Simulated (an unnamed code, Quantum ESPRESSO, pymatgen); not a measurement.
# Al2O3 (corundum): relaxed cells against the measured structure, part 2 of 2

The experiment: a structure determination of Al2O3 (corundum) (doi:10.1107/S1600576714003379, 2014; from the Crystallography Open Database) gives coordinates of symmetry R-3c and, in the standard setting, a = 4.7582 Å, c = 12.9897 Å, at 298 K. The entry comes from a compilation or from a paper whose title names another subject. Of 10 other database entries left by a screen for date, conditions and known doubts (one for each paper, copies merged, outliers from papers on other subjects dropped), 10 agree within 0.3 % on the edges; their volumes differ by -0.2 to +0.5 %. An edge of 4.76026 Å at 300 K is reported in pmc:8703277. The database also has entries of this formula in Pna2_1 and C2/m, which weren't examined. The calculations give a static lattice, without the thermal and zero-point expansion that the measured cell holds, so a cell somewhat smaller than measured can be the better one. How near does each level of theory come, and at what cost?

Plane-wave DFT relaxations.

So far, conv a (Å): step 2 (PBE, the base run) 4.81; step 3 (PBEsol) 4.77.

## (4) RPBE

Level of this step: DFT, RPBE, plane waves, PAW files of the set soft_1, scalar-relativistic, no spin, cell and ions relaxed at zero pressure, no thermal or zero-point expansion; PAW set soft_1 (unnamed code).

RPBE strengthens the exchange enhancement, which loosens bonds further than PBE does.

Input file input.yaml:

```yaml
crystal:
  lattice:
    - [2.379076, 1.373560169, 4.3299]
    - [-2.379076, 1.373560169, 4.3299]
    - [0.0, -2.747120338, 4.3299]
  atoms:
    - { symbol: Al, position: [0.35229, 0.35229, 0.35229] }
    - { symbol: Al, position: [0.14771, 0.14771, 0.14771] }
    - { symbol: Al, position: [0.64771, 0.64771, 0.64771] }
    - { symbol: Al, position: [0.85229, 0.85229, 0.85229] }
    - { symbol: O, position: [0.55621, 0.94379, 0.25] }
    - { symbol: O, position: [0.25, 0.55621, 0.94379] }
    - { symbol: O, position: [0.94379, 0.25, 0.55621] }
    - { symbol: O, position: [0.44379, 0.05621, 0.75] }
    - { symbol: O, position: [0.75, 0.44379, 0.05621] }
    - { symbol: O, position: [0.05621, 0.75, 0.44379] }
kpoints:
  mp_grid: { grid: [7, 7, 7] }
scf:
  occupations: { method: fermi_dirac, width: 0.05 }
hamiltonian:
  xc: rpbe
  pseudopotentials: { kind: paw, paw: { folder: soft_1 } }
relax:
  f_tol: 0.01
  max_steps: 60
  cell: { stress_tol: 0.02 }
output:
  forces: true
  stress: true
```

Launch:

```
$ dft run input.yaml --threads 8 --pin off --max-ram 16384MiB --backend cpu --events-out ev --progress --plain --runs-dir out
```

Numbers of over 12 decimals in the logs are rounded to 6 here.

Output:

```text
[...]
Crystal: 10 atoms, lattice volume = 84.896 Å³
Basis set: ecut = 420 eV, 1653 PW (Γ), exchange–correlation on 72×72×72 points (8 copies of the dense FFT grid, shifted against one another)
Bands: 34, of which v1, the nominal top of the filled ones, is band 24 counted from 1 (23 counted from 0)
Symmetry: 12 space group operations
[...]
k-points: 44 of 343
[...]
- { symbol: Al, position: [0.647922, 0.647922, 0.647922] }
    - { symbol: Al, position: [0.852078, 0.852078, 0.852078] }
    - { symbol: O, position: [0.556271, 0.943729, 0.250000] }
    - { symbol: O, position: [0.250000, 0.556271, 0.943729] }
    - { symbol: O, position: [0.943729, 0.250000, 0.556271] }
    - { symbol: O, position: [0.443729, 0.056271, 0.75] }
    - { symbol: O, position: [0.750000, 0.443729, 0.056271] }
    - { symbol: O, position: [0.056271, 0.75, 0.443729] }
[key lines of the parts left out:]
SCF converged after 6 iterations
Free energy (F): -5591.273320 eV
Fermi energy:    10.135864 eV
P = ⅓ Tr σ = 0.0147 GPa (0.147 kbar)
```

It took 7.3 s on 8 threads of Arm Neoverse V1, shared host; peak memory 0.52 GiB; 51 s of CPU time.

Conventional cell: a = 4.8416 Å (+1.75 %), c = 13.2238 Å (+1.80 %); volume 8.948 Å³ an atom.

RPBE: volume error +5.4 %, against +3.1 % for PBE; the edges move by 0.78 % at most.

## (5) r2SCAN

One rung up, r2SCAN tells covalent, metallic and weak bonds apart. The cutoff is 500 eV.

Changes to input.yaml since step 4:

```diff
@@ -21,3 +21,3 @@
 hamiltonian:
-  xc: rpbe
+  xc: r2scan
   pseudopotentials: { kind: paw, paw: { folder: soft_1 } }
```

Output:

```text
[...]
Crystal: 10 atoms, lattice volume = 84.896 Å³
Basis set: ecut = 500 eV, 2169 PW (Γ), exchange–correlation on 160×160×160 points (64 copies of the dense FFT grid, shifted against one another)
Bands: 34, of which v1, the nominal top of the filled ones, is band 24 counted from 1 (23 counted from 0)
Symmetry: 12 space group operations
[...]
k-points: 44 of 343
[...]
- { symbol: Al, position: [0.648155, 0.648155, 0.648155] }
    - { symbol: Al, position: [0.851845, 0.851845, 0.851845] }
    - { symbol: O, position: [0.556325, 0.943675, 0.250000] }
    - { symbol: O, position: [0.250000, 0.556325, 0.943675] }
    - { symbol: O, position: [0.943675, 0.250000, 0.556325] }
    - { symbol: O, position: [0.443675, 0.056325, 0.750000] }
    - { symbol: O, position: [0.75, 0.443675, 0.056325] }
    - { symbol: O, position: [0.056325, 0.75, 0.443675] }
[key lines of the parts left out:]
SCF converged after 3 iterations
Free energy (F): -5590.662906 eV
Fermi energy:    10.956247 eV
P = ⅓ Tr σ = -0.0035 GPa (-0.035 kbar)
```

Wall time 12 s (8 threads); peak memory 0.78 GiB; 83 s of CPU time.

The PAW files were generated with PBE; the program regenerates their frozen core for this functional.

Conventional cell: a = 4.7578 Å (-0.01 %), c = 12.9922 Å (+0.02 %); volume 8.490 Å³ an atom.

r2SCAN: volume error 0.0 %, against +3.1 % for PBE; the edges move by 1.04 % at most.

## (6) PBEsol (QE, GBRV)

PBEsol is run once more in Quantum ESPRESSO, as an independent check.

Input file pw.in:

```
&control
  calculation = 'vc-relax'
  pseudo_dir = './'
  outdir = './tmp'
  disk_io = 'none'
  tstress = .true.
  tprnfor = .true.
  forc_conv_thr = 3.89e-04
  etot_conv_thr = 1.0e-4
  nstep = 60
/
&system
  ibrav = 0
  nat = 10
  ntyp = 2
  ecutwfc = 40
  ecutrho = 240
  occupations = 'smearing'
  smearing = 'fd'
  degauss = 0.00367
/
&electrons
  conv_thr = 5.0e-08
  mixing_beta = 0.4
  electron_maxstep = 120
/
&ions
/
&cell
  press_conv_thr = 0.15
/
ATOMIC_SPECIES
  Al 26.982 al_pbesol_v1.uspp.F.UPF
  O 15.999 o_pbesol_v1.2.uspp.F.UPF
CELL_PARAMETERS angstrom
  2.37907600 1.37356017 4.32990000
  -2.37907600 1.37356017 4.32990000
  0.00000000 -2.74712034 4.32990000
ATOMIC_POSITIONS crystal
  Al 0.35229000 0.35229000 0.35229000
  Al 0.14771000 0.14771000 0.14771000
  Al 0.64771000 0.64771000 0.64771000
  Al 0.85229000 0.85229000 0.85229000
  O 0.55621000 0.94379000 0.25000000
  O 0.25000000 0.55621000 0.94379000
  O 0.94379000 0.25000000 0.55621000
  O 0.44379000 0.05621000 0.75000000
  O 0.75000000 0.44379000 0.05621000
  O 0.05621000 0.75000000 0.44379000
K_POINTS automatic
  7 7 7 0 0 0
```

Launch:

```
$ OMP_NUM_THREADS=1 mpirun -n 8 pw.x -nk 8 -in pw.in > pw.x.log
```

Output:

```text
Program PWSCF v.7.5 starts

     This program is part of the open-source Quantum ESPRESSO suite
     for quantum simulation of materials; please cite
         "P. Giannozzi et al., J. Phys.:Condens. Matter 21 395502 (2009);
         "P. Giannozzi et al., J. Phys.:Condens. Matter 29 465901 (2017);
         "P. Giannozzi et al., J. Chem. Phys. 152 154105 (2020);
          URL
     in publications or presentations arising from this work. More details at

[...]
-0.00000000   0.00000168  -0.00000000           -0.00        0.25       -0.00
   0.00000000  -0.00000000   0.00000207            0.00       -0.00        0.30

     Message from routine punch:
     Nothing written, as per user request (disk_io='none')

     [... timings left out ...]
=------------------------------------------------------------------------------=
   JOB DONE.
=------------------------------------------------------------------------------=
[key lines of the parts left out:]
!    total energy              =    -221.40920184 Ry
the Fermi energy is    12.0239 ev
convergence has been achieved in  11 iterations
```

Hardware: 8 MPI ranks.

Conventional cell: a = 4.7798 Å (+0.45 %), c = 13.0281 Å (+0.30 %); volume 8.592 Å³ an atom.

PBEsol (QE, GBRV): volume error +1.2 %, against +0.8 % for PBEsol; the edges move by 0.14 % at most.

## (7) PBE-D3(BJ)

Semilocal functionals miss long-range dispersion, so an attractive term is added, which should shrink the cell.

Changes to input.yaml since step 5:

```diff
@@ -21,4 +21,5 @@
 hamiltonian:
-  xc: r2scan
+  xc: pbe
   pseudopotentials: { kind: paw, paw: { folder: soft_1 } }
+  dispersion: d3bj
 relax:
```

Launch:

```
$ dft run input.yaml --threads 8 --pin off --max-ram 16384MiB --backend cpu --events-out ev --progress --plain --runs-dir out
```

Output:

```text
[...]
Crystal: 10 atoms, lattice volume = 84.896 Å³
Basis set: ecut = 420 eV, 1653 PW (Γ), exchange–correlation on 72×72×72 points (8 copies of the dense FFT grid, shifted against one another)
Bands: 34, of which v1, the nominal top of the filled ones, is band 24 counted from 1 (23 counted from 0)
Symmetry: 12 space group operations
[...]
k-points: 44 of 343
[...]
- { symbol: Al, position: [0.647924, 0.647924, 0.647924] }
    - { symbol: Al, position: [0.852076, 0.852076, 0.852076] }
    - { symbol: O, position: [0.556386, 0.943614, 0.250000] }
    - { symbol: O, position: [0.250000, 0.556386, 0.943614] }
    - { symbol: O, position: [0.943614, 0.25, 0.556386] }
    - { symbol: O, position: [0.443614, 0.056386, 0.750000] }
    - { symbol: O, position: [0.75, 0.443614, 0.056386] }
    - { symbol: O, position: [0.056386, 0.75, 0.443614] }
[key lines of the parts left out:]
SCF converged after 4 iterations
Free energy (F): -5571.976635 eV
Fermi energy:    10.687896 eV
P = ⅓ Tr σ = 0.0022 GPa (0.022 kbar)
```

The job ended after 6.6 s (8 threads; peak memory 0.52 GiB).

Conventional cell: a = 4.7790 Å (+0.44 %), c = 13.0356 Å (+0.35 %); volume 8.594 Å³ an atom.

PBE-D3(BJ): volume error +1.2 %, against +3.1 % for PBE; the edges move by 0.65 % at most.

## (8) r2SCAN+rVV10

A dispersion term is added to r2SCAN, to see how much it pulls the cell in. rVV10 is a nonlocal functional of the density, not a sum over atom pairs. The cutoff is 500 eV.

Changes to input.yaml since step 7:

```diff
@@ -21,5 +21,5 @@
 hamiltonian:
-  xc: pbe
+  xc: r2scan
   pseudopotentials: { kind: paw, paw: { folder: soft_1 } }
-  dispersion: d3bj
+  dispersion: rvv10
 relax:
```

Output:

```text
[...]
Crystal: 10 atoms, lattice volume = 84.896 Å³
Basis set: ecut = 500 eV, 2169 PW (Γ), exchange–correlation on 180×180×180 points (64 copies of the dense FFT grid, shifted against one another)
Bands: 34, of which v1, the nominal top of the filled ones, is band 24 counted from 1 (23 counted from 0)
Symmetry: 12 space group operations
[...]
k-points: 44 of 343
[...]
- { symbol: Al, position: [0.648114, 0.648114, 0.648114] }
    - { symbol: Al, position: [0.851886, 0.851886, 0.851886] }
    - { symbol: O, position: [0.556368, 0.943632, 0.250000] }
    - { symbol: O, position: [0.250000, 0.556368, 0.943632] }
    - { symbol: O, position: [0.943632, 0.250000, 0.556368] }
    - { symbol: O, position: [0.443632, 0.056368, 0.750000] }
    - { symbol: O, position: [0.75, 0.443632, 0.056368] }
    - { symbol: O, position: [0.056368, 0.750000, 0.443632] }
[key lines of the parts left out:]
SCF converged after 5 iterations
Free energy (F): -5587.504443 eV
Fermi energy:    11.013660 eV
P = ⅓ Tr σ = 0.0051 GPa (0.051 kbar)
```

It took 15 s on 8 threads; peak memory 0.93 GiB.

Conventional cell: a = 4.7512 Å (-0.15 %), c = 12.9685 Å (-0.16 %); volume 8.451 Å³ an atom.

r2SCAN+rVV10: volume error -0.5 %, against 0.0 % for r2SCAN; the edges move by 0.18 % at most.

## (9) Side by side

```
              run  Δa (%)  Δc (%)     c/a  ΔV (%)  largest atom shift from the start (Å)  wall time
              PBE   +1.05   +1.01  2.7291    +3.1                                  0.002        9 s
           PBEsol   +0.32   +0.18  2.7262    +0.8                                  0.003      7.5 s
             RPBE   +1.75   +1.80  2.7313    +5.4                                  0.003      7.3 s
           r2SCAN   -0.01   +0.02  2.7307     0.0                                  0.006       12 s
PBEsol (QE, GBRV)   +0.45   +0.30  2.7257    +1.2                                  0.002          –
       PBE-D3(BJ)   +0.44   +0.35  2.7277    +1.2                                  0.003      6.6 s
     r2SCAN+rVV10   -0.15   -0.16  2.7295    -0.5                                  0.005       15 s
```

The measured c/a is 2.7300. Shifts are changes of fractional coordinates times the final cell. The unnamed code times are on 8 threads of Arm Neoverse V1, shared host.

## (10) Outcome

```
measured volume                            : 8.490 Å³ an atom
range over the levels shown, base settings : -0.5 to +5.4 %
a, r2SCAN                                  : 4.7578 Å (measured 4.7582 Å)
c, r2SCAN                                  : 12.9922 Å (measured 12.9897 Å)
```

Among the levels shown here at base settings, second runs of a level in another program or with other potentials apart, nearest the measured volume is r2SCAN (0.0 %) and furthest RPBE (+5.4 %). Thermal and zero-point motion add to the measured volume, from a few tenths of a percent in stiff or open networks to a few percent in soft salts, soft metals and crystals of the lightest elements, and a static lattice lacks it, so the fair target lies somewhat below the measured value, by an amount that wasn't calculated. The other entries differ from the reference by up to 0.5 % in volume. The order among levels that lie close together is therefore not settled, and convergence was looked at for the base level at most. Dispersion changes the volume by -1.9 points in PBE-D3(BJ) and -0.5 points in r2SCAN+rVV10. PBEsol (QE, GBRV) lands +0.4 points from the PBEsol run in the unnamed code; its own cutoff and mesh weren't tested. Among the unnamed-code levels shown, wall times run from 6.6 s (PBE-D3(BJ)) to 15 s (r2SCAN+rVV10); they depend on the number of relaxation steps and on a shared host as well as on the functional. The series held 17 more runs that this account leaves out, of which 6 used unsound settings on purpose. Further levels at base settings are among them, so «nearest», «furthest» and the ranges hold for the levels shown alone.

[Logs are printed without paths, hosts, clocks, repeated set-up lines and the standing remarks that a program may print on its own settings, such as how far it seeks lower states.]

[Hosts, paths, dates, database ids (printed as entryN), source tags and the programs' standing remarks are cut or masked in the printed files.]

[Quantum ESPRESSO's closing line is left out.]
